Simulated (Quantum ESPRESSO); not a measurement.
# O K ELNES/XANES of SrAs2O6 (P-31m) from DFT

What does one-electron theory with a core hole give for the O K edge of SrAs2O6 (P-31m)?

Method: X-ray absorption near-edge structure, plane-wave PAW LDA, one-electron final states by a Lanczos continued fraction, in Quantum ESPRESSO 7.5.

This is a report of a sequence of runs, with most program output left out.

### Step 1. The starting structure

The structure is trigonal, space group P-31m (No. 162). The conventional cell has a = 4.879 Å, b = 4.879 Å, c = 5.451 Å, α = 90.00°, β = 90.00°, γ = 120.00°. Sr has 6 O at 2.52 Å nearest. As has 6 O at 1.84 Å nearest. Nearest to O lie 2 As at 1.84 Å and 1 Sr at 2.52 Å. Farther neighbours and most contacts between anions are not listed.

Coordinates:

```cif
data_structure
_symmetry_space_group_name_H-M 'P-31m'
_symmetry_Int_Tables_number 162
_cell_length_a 4.8785
_cell_length_b 4.8785
_cell_length_c 5.4511
_cell_angle_alpha 90.000
_cell_angle_beta 90.000
_cell_angle_gamma 120.000
_cell_volume 112.35
loop_
_atom_site_label
_atom_site_type_symbol
_atom_site_symmetry_multiplicity
_atom_site_Wyckoff_symbol
_atom_site_fract_x
_atom_site_fract_y
_atom_site_fract_z
_atom_site_occupancy
Sr1 Sr 1 a 0.00000 0.00000 0.00000 1
As1 As 2 d 0.66667 0.33333 0.50000 1
O1 O 6 k 0.61645 0.00000 0.69060 1
```

### Step 2. The field without a hole

A plain self-consistent run shows whether there is a gap, which decides the set-up of the core-hole run.

The input, scf.in:

```
&control
   calculation='scf', prefix='x', pseudo_dir='../pp', outdir='tmp', tprnfor=.true.
/
&system
   ibrav=0, nat=9, ntyp=4, nbnd=34
   ecutwfc=50, ecutrho=360
   occupations='smearing', smearing='mv', degauss=0.015
/
&electrons
   conv_thr=9.0e-08, electron_maxstep=120
   mixing_beta=0.5
/
ATOMIC_SPECIES
Sr 1.0 Sr.lda-spn-kjpaw.UPF
As 1.0 As.lda-n-kjpaw.UPF
O3 1.0 O.lda-n-kjpaw.UPF
O 1.0 O.lda-n-kjpaw.UPF
CELL_PARAMETERS angstrom
  4.87850429 0.00000000 0.00000000
  -2.43925215 4.22490865 0.00000000
  0.00000000 0.00000000 5.45107397
ATOMIC_POSITIONS crystal
Sr   0.00000000 0.00000000 0.00000000
As   0.66666667 0.33333333 0.50000000
As   0.33333333 0.66666667 0.50000000
O3   0.61644588 0.00000000 0.69059964
O    0.38355412 0.00000000 0.30940036
O    0.61644588 0.61644588 0.30940036
O    0.38355412 0.38355412 0.69059964
O    0.00000000 0.38355412 0.30940036
O    0.00000000 0.61644588 0.69059964
K_POINTS automatic
6 6 5 0 0 0
```

The input, Sr.lda-spn-kjpaw.ld1.in:

```
&input
   title='Sr', zed=38., rel=1, iswitch=3, dft='PZ',
   config='[Kr] 5s2 5p0 4d-1'
/
&inputp
   file_pseudopw='Sr.lda-spn-kjpaw.UPF', author='',
   lpaw=.true.,
   pseudotype=3,
   lloc=-1,
   rcloc=1.9,
   which_augfun='PSQ',
   rmatch_augfun_nc=.true.,
   nlcc=.true.,
   new_core_ps=.true.,
   rcore=1.2,
   tm=.true.,
   lgipaw_reconstruction=.true., use_paw_as_gipaw=.true.
/
6
4S  1  0  2.00  0.00  1.30  1.50  0.0
5S  2  0  2.00  0.00  1.30  1.50  0.0
4P  2  1  6.00  0.00  1.40  1.60  0.0
5P  3  1  0.00  0.00  1.40  1.60  0.0
4D  3  2  0.00  0.05  1.20  1.70  0.0
4D  3  2  0.00  1.00  1.20  1.70  0.0
```

The input, As.lda-n-kjpaw.ld1.in:

```
&input
   title='As', zed=33., rel=1, iswitch=3, dft='PZ',
   config='[Ar] 4s2 4p3 3d10 4d-1'
/
&inputp
   file_pseudopw='As.lda-n-kjpaw.UPF', author='',
   lpaw=.true.,
   pseudotype=3,
   lloc=2,
   which_augfun='PSQ',
   rmatch_augfun_nc=.true.,
   nlcc=.true.,
   new_core_ps=.true.,
   rcore=1.5,
   tm=.true.,
   lgipaw_reconstruction=.true., use_paw_as_gipaw=.true.
/
5
4S  1  0  2.00  0.00  1.60  1.80  0.0
4S  1  0  0.00  0.40  1.60  1.80  0.0
4P  2  1  3.00  0.00  1.60  2.00  0.0
4P  2  1  0.00  0.40  1.60  2.00  0.0
4D  3  2 -2.00  0.50  2.00  2.00  0.0
```

The input, O.lda-n-kjpaw.ld1.in:

```
&input
   title='O', zed=8., rel=1, iswitch=3, dft='PZ',
   config='[He] 2s2 2p4'
/
&inputp
   file_pseudopw='O.lda-n-kjpaw.UPF', author='',
   lpaw=.true.,
   pseudotype=3,
   lloc=-1,
   rcloc=1.1,
   which_augfun='PSQ',
   rmatch_augfun_nc=.true.,
   nlcc=.true.,
   new_core_ps=.true.,
   rcore=0.7,
   tm=.true.,
   lgipaw_reconstruction=.true., use_paw_as_gipaw=.true.
/
4
2S  1  0  2.00  0.00  1.00  1.30  0.0
2S  1  0  0.00  1.00  1.00  1.30  0.0
2P  2  1  4.00  0.00  0.90  1.35  0.0
2P  2  1  0.00  0.05  0.90  1.35  0.0
```

Started as:

```
$ OMP_NUM_THREADS=1 mpirun --oversubscribe --bind-to none -np 4 pw.x -nk 4 -in scf.in > scf.out
```

It took 45 s on 4 MPI ranks of Intel Xeon Platinum 8559C (Emerald Rapids), shared host; peak memory 0.22 GiB.

Absorbing atoms carry a label of their own (element plus a letter or digit), as the spectrum program needs them as separate species.

The mesh shows a gap of 3.53 eV, so the hole is first treated in a charged cell, without the excited electron.

### Step 3. Spectrum without a core hole, O atom 4

Without a hole the spectrum is the empty density of states of the right symmetry on the absorber, weighted by matrix elements. It needs only the small cell and serves as the baseline.

The absorber has 2 As at 1.84 Å (bent, 100°, site symmetry m).

The input, xspectra.in:

```
&input_xspectra
   calculation='xanes_dipole', edge='K'
   prefix='x', outdir='tmp', xiabs=3, xe0=7.1269
   xonly_plot=.false., x_save_file='xanes.sav'
   xniter=3000, xcheck_conv=20, xerror=0.005
   xcoordcrys=.false., xepsilon(1)=1, xepsilon(2)=0, xepsilon(3)=0
/
&plot
   xnepoint=413, xemin=-10, xemax=45, terminator=.true., cut_occ_states=.true.
   xgamma=0.4
/
&pseudos
   filecore='../O.wfc'
/
&cut_occ
   cut_desmooth=0.1, cut_stepl=0.05, cut_stepu=0.05, cut_ierror=1e-5
/
5 5 4 0 0 0
```

Started as:

```
$ OMP_NUM_THREADS=1 mpirun --oversubscribe --bind-to none -np 4 xspectra.x -nk 4 -in xspectra.in > xspectra.out
```

Elapsed: 89 s, on 4 MPI ranks; peak memory 0.15 GiB.

The O K spectrum, O atom 4, no core hole (energy from the lowest empty level; intensity scaled to a mean of 1 over the first 20 eV; the points at xe0, where the cut of filled states can leave a spike, are interpolated; polarised curves are means over the symmetry-equivalent atoms):

| E (eV) | isotropic | ε ⊥ c | ε ∥ c |
| --- | --- | --- | --- |
| -2.00 | 0.06 | 0.06 | 0.05 |
| -1.25 | 0.08 | 0.08 | 0.07 |
| -0.50 | 0.14 | 0.14 | 0.13 |
| 0.25 | 0.33 | 0.34 | 0.32 |
| 1.00 | 1.03 | 1.07 | 0.96 |
| 1.75 | 1.94 | 2.26 | 1.32 |
| 2.50 | 0.59 | 0.69 | 0.41 |
| 3.25 | 0.36 | 0.37 | 0.35 |
| 4.00 | 0.69 | 0.61 | 0.86 |
| 4.75 | 0.84 | 0.86 | 0.81 |
| 5.50 | 0.94 | 0.98 | 0.86 |
| 6.25 | 1.48 | 1.48 | 1.50 |
| 7.00 | 2.01 | 2.07 | 1.88 |
| 7.75 | 2.18 | 2.17 | 2.21 |
| 8.50 | 2.09 | 2.13 | 2.00 |
| 9.25 | 1.89 | 2.11 | 1.44 |
| 10.00 | 1.27 | 1.39 | 1.03 |
| 10.75 | 1.38 | 1.46 | 1.22 |
| 11.50 | 0.98 | 1.01 | 0.92 |
| 12.25 | 0.87 | 0.80 | 1.02 |
| 13.00 | 0.85 | 0.78 | 1.00 |
| 13.75 | 0.59 | 0.54 | 0.70 |
| 14.50 | 0.75 | 0.76 | 0.73 |
| 15.25 | 0.69 | 0.71 | 0.66 |
| 16.00 | 0.55 | 0.50 | 0.66 |
| 16.75 | 0.55 | 0.50 | 0.64 |
| 17.50 | 0.48 | 0.44 | 0.56 |
| 18.25 | 0.50 | 0.47 | 0.56 |
| 19.00 | 0.45 | 0.43 | 0.51 |
| 19.75 | 0.46 | 0.42 | 0.54 |
| 20.50 | 0.48 | 0.46 | 0.53 |
| 21.25 | 0.52 | 0.50 | 0.55 |
| 22.00 | 0.54 | 0.52 | 0.58 |
| 22.75 | 0.52 | 0.48 | 0.60 |
| 23.50 | 0.51 | 0.48 | 0.58 |
| 24.25 | 0.57 | 0.51 | 0.69 |
| 25.00 | 0.53 | 0.49 | 0.60 |
| 25.75 | 0.63 | 0.61 | 0.66 |
| 26.50 | 0.76 | 0.78 | 0.74 |
| 27.25 | 0.67 | 0.68 | 0.66 |
| 28.00 | 0.74 | 0.78 | 0.66 |
| 28.75 | 0.75 | 0.78 | 0.70 |
| 29.50 | 0.77 | 0.79 | 0.73 |
| 30.25 | 0.67 | 0.66 | 0.68 |
| 31.00 | 0.61 | 0.63 | 0.55 |
| 31.75 | 0.56 | 0.59 | 0.49 |

Main maxima below 24 eV (height): 1.6 eV (1.98), 7.9 eV (2.19), 10.7 eV (1.39) and 14.7 eV (0.78). A K edge sees empty p states on the absorber.

### Step 4. Another broadening

The final state's lifetime shortens with energy, so measured features broaden above the edge; the saved Lanczos coefficients are redrawn with a width that grows.

The input, xspectra_plot.in:

```
&input_xspectra
   calculation='xanes_dipole', edge='K'
   prefix='x', outdir='tmp', xiabs=3, xe0=7.1269
   xonly_plot=.true., x_save_file='xanes.sav'
   xniter=3000, xcheck_conv=20, xerror=0.005
   xcoordcrys=.false., xepsilon(1)=1, xepsilon(2)=0, xepsilon(3)=0
/
&plot
   xnepoint=413, xemin=-10, xemax=45, terminator=.true., cut_occ_states=.true.
   gamma_mode='variable', gamma_energy(1)=4, gamma_energy(2)=25, gamma_value(1)=0.3, gamma_value(2)=2.5
/
&pseudos
   filecore='../O.wfc'
/
&cut_occ
   cut_desmooth=0.1, cut_stepl=0.05, cut_stepu=0.05, cut_ierror=1e-5
/
5 5 4 0 0 0
```

Started as:

```
$ OMP_NUM_THREADS=1 xspectra.x -in xspectra_plot.in > xspectra_plot.out
```

Wall time 5 s (1 MPI rank); peak memory 0.05 GiB.

With a Lorentzian half width 0.3 eV up to 4 eV, rising linearly to 2.5 eV at 25 eV (counted from xe0, 1.8 eV below the zero used here), the maxima are 1.7 eV (2.37) and 7.7 eV (1.90).

### Step 5. Cell without a hole, the energy reference

The photon energy needs a difference of total energies, so the cell and mesh of the coming hole run are first run without a hole.

scf.in, as its differences from that of step 2:

```diff
@@ -4,5 +4,5 @@
 &system
-   ibrav=0, nat=9, ntyp=4, nbnd=34
+   ibrav=0, nat=9, ntyp=3, nbnd=32
    ecutwfc=50, ecutrho=360
-   occupations='smearing', smearing='mv', degauss=0.015
+   occupations='fixed'
 /
@@ -15,3 +15,2 @@
 As 1.0 As.lda-n-kjpaw.UPF
-O3 1.0 O.lda-n-kjpaw.UPF
 O 1.0 O.lda-n-kjpaw.UPF
@@ -25,3 +24,3 @@
 As   0.33333333 0.66666667 0.50000000
-O3   0.61644588 0.00000000 0.69059964
+O    0.61644588 0.00000000 0.69059964
 O    0.38355412 0.00000000 0.30940036
@@ -32,2 +31,2 @@
 K_POINTS automatic
-6 6 5 0 0 0
+4 4 4 0 0 0
```

Started as:

```
$ OMP_NUM_THREADS=1 mpirun --oversubscribe --bind-to none -np 4 pw.x -nk 4 -in scf.in > scf.out
```

Run time: 16 s. Hardware: 4 MPI ranks; peak memory 0.19 GiB.

Reference energy: -221521.556 eV with the cores included.

### Step 6. The atom with a core hole

The frozen core must hold the hole, so the absorber gets a data set of its own.

The input, O.lda-n-kjpaw-1sch.ld1.in:

```
&input
   title='O', zed=8., rel=1, iswitch=3, dft='PZ',
   config='1s1 2s2 2p5'
/
&inputp
   file_pseudopw='O.lda-n-kjpaw-1sch.UPF', author='',
   lpaw=.true.,
   pseudotype=3,
   lloc=-1,
   rcloc=1.1,
   which_augfun='PSQ',
   rmatch_augfun_nc=.true.,
   nlcc=.true.,
   new_core_ps=.true.,
   rcore=0.7,
   tm=.true.,
   zval=7,
   lgipaw_reconstruction=.true., use_paw_as_gipaw=.true.
/
4
2S  1  0  2.00  0.00  1.00  1.30  0.0
2S  1  0  0.00  1.00  1.00  1.30  0.0
2P  2  1  5.00  0.00  0.90  1.35  0.0
2P  2  1  0.00  0.05  0.90  1.35  0.0
```

Started as:

```
$ ld1.x < O.lda-n-kjpaw-1sch.ld1.in > O.lda-n-kjpaw-1sch.ld1.out
```

Wall time 0.71 s (1 MPI rank); peak memory 0.13 GiB.

Removing the core electron and adding it to the valence shell costs the free atom 530.6 eV.

### Step 7. Cell with FCH, O atom 4

The holes are 4.9 Å apart. The excited electron is left out and a uniform background balances the charge.

scf.in, as its differences from that of step 5:

```diff
@@ -4,5 +4,6 @@
 &system
-   ibrav=0, nat=9, ntyp=3, nbnd=32
+   ibrav=0, nat=9, ntyp=4, nbnd=32
    ecutwfc=50, ecutrho=360
    occupations='fixed'
+   tot_charge=1
 /
@@ -15,2 +16,3 @@
 As 1.0 As.lda-n-kjpaw.UPF
+O0 1.0 O.lda-n-kjpaw-1sch.UPF
 O 1.0 O.lda-n-kjpaw.UPF
@@ -24,3 +26,3 @@
 As   0.33333333 0.66666667 0.50000000
-O    0.61644588 0.00000000 0.69059964
+O0   0.61644588 0.00000000 0.69059964
 O    0.38355412 0.00000000 0.30940036
```

Started as:

```
$ OMP_NUM_THREADS=1 mpirun --oversubscribe --bind-to none -np 4 pw.x -nk 4 -in scf.in > scf.out
```

Run time: 22 s. Hardware: 4 MPI ranks; peak memory 0.2 GiB; 86 s of CPU time.

Energy with the hole: -220995.203 eV, cores included.

### Step 8. Spectrum with FCH, O atom 4

The Lanczos recursion gives the spectrum without computing empty bands; each polarisation needs a run of its own on the full k mesh. xe0 is set between filled and empty states, and states below it are cut. The file of filecore holds the core orbital, taken from the hole-free data set.

xspectra.in, as its differences from that of step 3:

```diff
@@ -2,3 +2,3 @@
    calculation='xanes_dipole', edge='K'
-   prefix='x', outdir='tmp', xiabs=3, xe0=7.1269
+   prefix='x', outdir='tmp', xiabs=3, xe0=6.8412
    xonly_plot=.false., x_save_file='xanes.sav'
```

xspectra_1.in, as its differences from xspectra.in of step 8:

```diff
@@ -5,3 +5,3 @@
    xniter=3000, xcheck_conv=20, xerror=0.005
-   xcoordcrys=.false., xepsilon(1)=1, xepsilon(2)=0, xepsilon(3)=0
+   xcoordcrys=.false., xepsilon(1)=0, xepsilon(2)=1, xepsilon(3)=0
 /
```

xspectra_2.in, as its differences from xspectra_1.in of step 8:

```diff
@@ -5,3 +5,3 @@
    xniter=3000, xcheck_conv=20, xerror=0.005
-   xcoordcrys=.false., xepsilon(1)=0, xepsilon(2)=1, xepsilon(3)=0
+   xcoordcrys=.false., xepsilon(1)=0, xepsilon(2)=0, xepsilon(3)=1
 /
```

Started as:

```
$ OMP_NUM_THREADS=1 mpirun --oversubscribe --bind-to none -np 4 xspectra.x -nk 4 -in xspectra.in > xspectra.out
```

Run time: 83 s. Hardware: 4 MPI ranks; peak memory 0.15 GiB; 5.5 min of CPU time.

The O K spectrum, O atom 4, full core hole (charged cell) (energy from the lowest empty level; intensity scaled to a mean of 1 over the first 20 eV; the points at xe0, where the cut of filled states can leave a spike, are interpolated; polarised curves are means over the symmetry-equivalent atoms):

| E (eV) | isotropic | ε ⊥ c | ε ∥ c |
| --- | --- | --- | --- |
| -2.00 | 0.07 | 0.08 | 0.06 |
| -1.25 | 0.11 | 0.13 | 0.09 |
| -0.50 | 0.21 | 0.24 | 0.16 |
| 0.25 | 0.61 | 0.69 | 0.44 |
| 1.00 | 1.94 | 2.36 | 1.09 |
| 1.75 | 2.08 | 2.31 | 1.63 |
| 2.50 | 0.58 | 0.63 | 0.49 |
| 3.25 | 0.32 | 0.33 | 0.29 |
| 4.00 | 0.44 | 0.44 | 0.46 |
| 4.75 | 1.00 | 0.92 | 1.16 |
| 5.50 | 1.42 | 1.40 | 1.44 |
| 6.25 | 1.92 | 2.00 | 1.75 |
| 7.00 | 2.36 | 2.58 | 1.93 |
| 7.75 | 2.12 | 2.08 | 2.21 |
| 8.50 | 1.81 | 1.71 | 2.03 |
| 9.25 | 1.44 | 1.58 | 1.18 |
| 10.00 | 0.92 | 0.95 | 0.88 |
| 10.75 | 0.96 | 1.01 | 0.86 |
| 11.50 | 0.93 | 0.93 | 0.92 |
| 12.25 | 0.68 | 0.63 | 0.79 |
| 13.00 | 0.70 | 0.57 | 0.95 |
| 13.75 | 0.58 | 0.52 | 0.70 |
| 14.50 | 0.48 | 0.44 | 0.54 |
| 15.25 | 0.68 | 0.70 | 0.63 |
| 16.00 | 0.55 | 0.53 | 0.57 |
| 16.75 | 0.51 | 0.46 | 0.62 |
| 17.50 | 0.51 | 0.48 | 0.56 |
| 18.25 | 0.49 | 0.44 | 0.59 |
| 19.00 | 0.48 | 0.45 | 0.53 |
| 19.75 | 0.47 | 0.43 | 0.54 |
| 20.50 | 0.51 | 0.47 | 0.59 |
| 21.25 | 0.54 | 0.55 | 0.54 |
| 22.00 | 0.58 | 0.56 | 0.63 |
| 22.75 | 0.58 | 0.54 | 0.65 |
| 23.50 | 0.60 | 0.56 | 0.68 |
| 24.25 | 0.63 | 0.59 | 0.72 |
| 25.00 | 0.72 | 0.67 | 0.82 |
| 25.75 | 0.71 | 0.70 | 0.74 |
| 26.50 | 0.94 | 0.99 | 0.85 |
| 27.25 | 0.79 | 0.82 | 0.73 |
| 28.00 | 0.77 | 0.82 | 0.67 |
| 28.75 | 0.82 | 0.87 | 0.72 |
| 29.50 | 0.81 | 0.85 | 0.75 |
| 30.25 | 0.76 | 0.75 | 0.77 |
| 31.00 | 0.65 | 0.65 | 0.64 |
| 31.75 | 0.60 | 0.63 | 0.53 |

Main maxima below 24 eV (height): 1.5 eV (2.28), 7.0 eV (2.37), 11.1 eV (1.02), 15.3 eV (0.68) and 18.6 eV (0.52). 

The hole costs E(hole) − E(ground) = 526.35 eV, and the lowest empty level of the hole cell lies at 8.28 eV, which puts the zero at 534.63 eV. One term is added: -8.83 eV, since the hole is spin-paired here and a spin-polarised one costs that much less in the free atom (computed apart). The photon energy is then 525.80 eV. The functional and the charged cell's background leave an error in such absolute values: in the free atom LDA prices this hole 4.1 eV below PBE (computed apart), and PBE is itself good to a few eV.

### Step 9. Another broadening

xspectra_plot.in, as its differences from that of step 4:

```diff
@@ -2,3 +2,3 @@
    calculation='xanes_dipole', edge='K'
-   prefix='x', outdir='tmp', xiabs=3, xe0=7.1269
+   prefix='x', outdir='tmp', xiabs=3, xe0=6.8412
    xonly_plot=.true., x_save_file='xanes.sav'
```

Started as:

```
$ OMP_NUM_THREADS=1 xspectra.x -in xspectra_plot.in > xspectra_plot.out
```

It took 4.9 s on 1 MPI rank; peak memory 0.05 GiB.

With a Lorentzian half width 0.3 eV up to 4 eV, rising linearly to 2.5 eV at 25 eV (counted from xe0, 1.4 eV below the zero used here), the maxima are 1.6 eV (2.56) and 7.0 eV (2.02).

[end of part 1 of 2]

[Logs are printed without paths, hosts, clocks, repeated set-up lines and the standing remarks that a program may print on its own settings, such as how far it seeks lower states.]

[Hosts, paths, dates, database ids (printed as entryN), source tags and the programs' standing remarks are cut or masked in the printed files.]

[Lists of maxima count a maximum above −3 eV only where it reaches 4 % of the highest in the window and stands out from its surroundings by 2 % of it (1.5 % where it reaches 55 %); shoulders and weaker maxima are passed over, and of the rest the first, up to two pre-edge ones and the few strongest are named.]
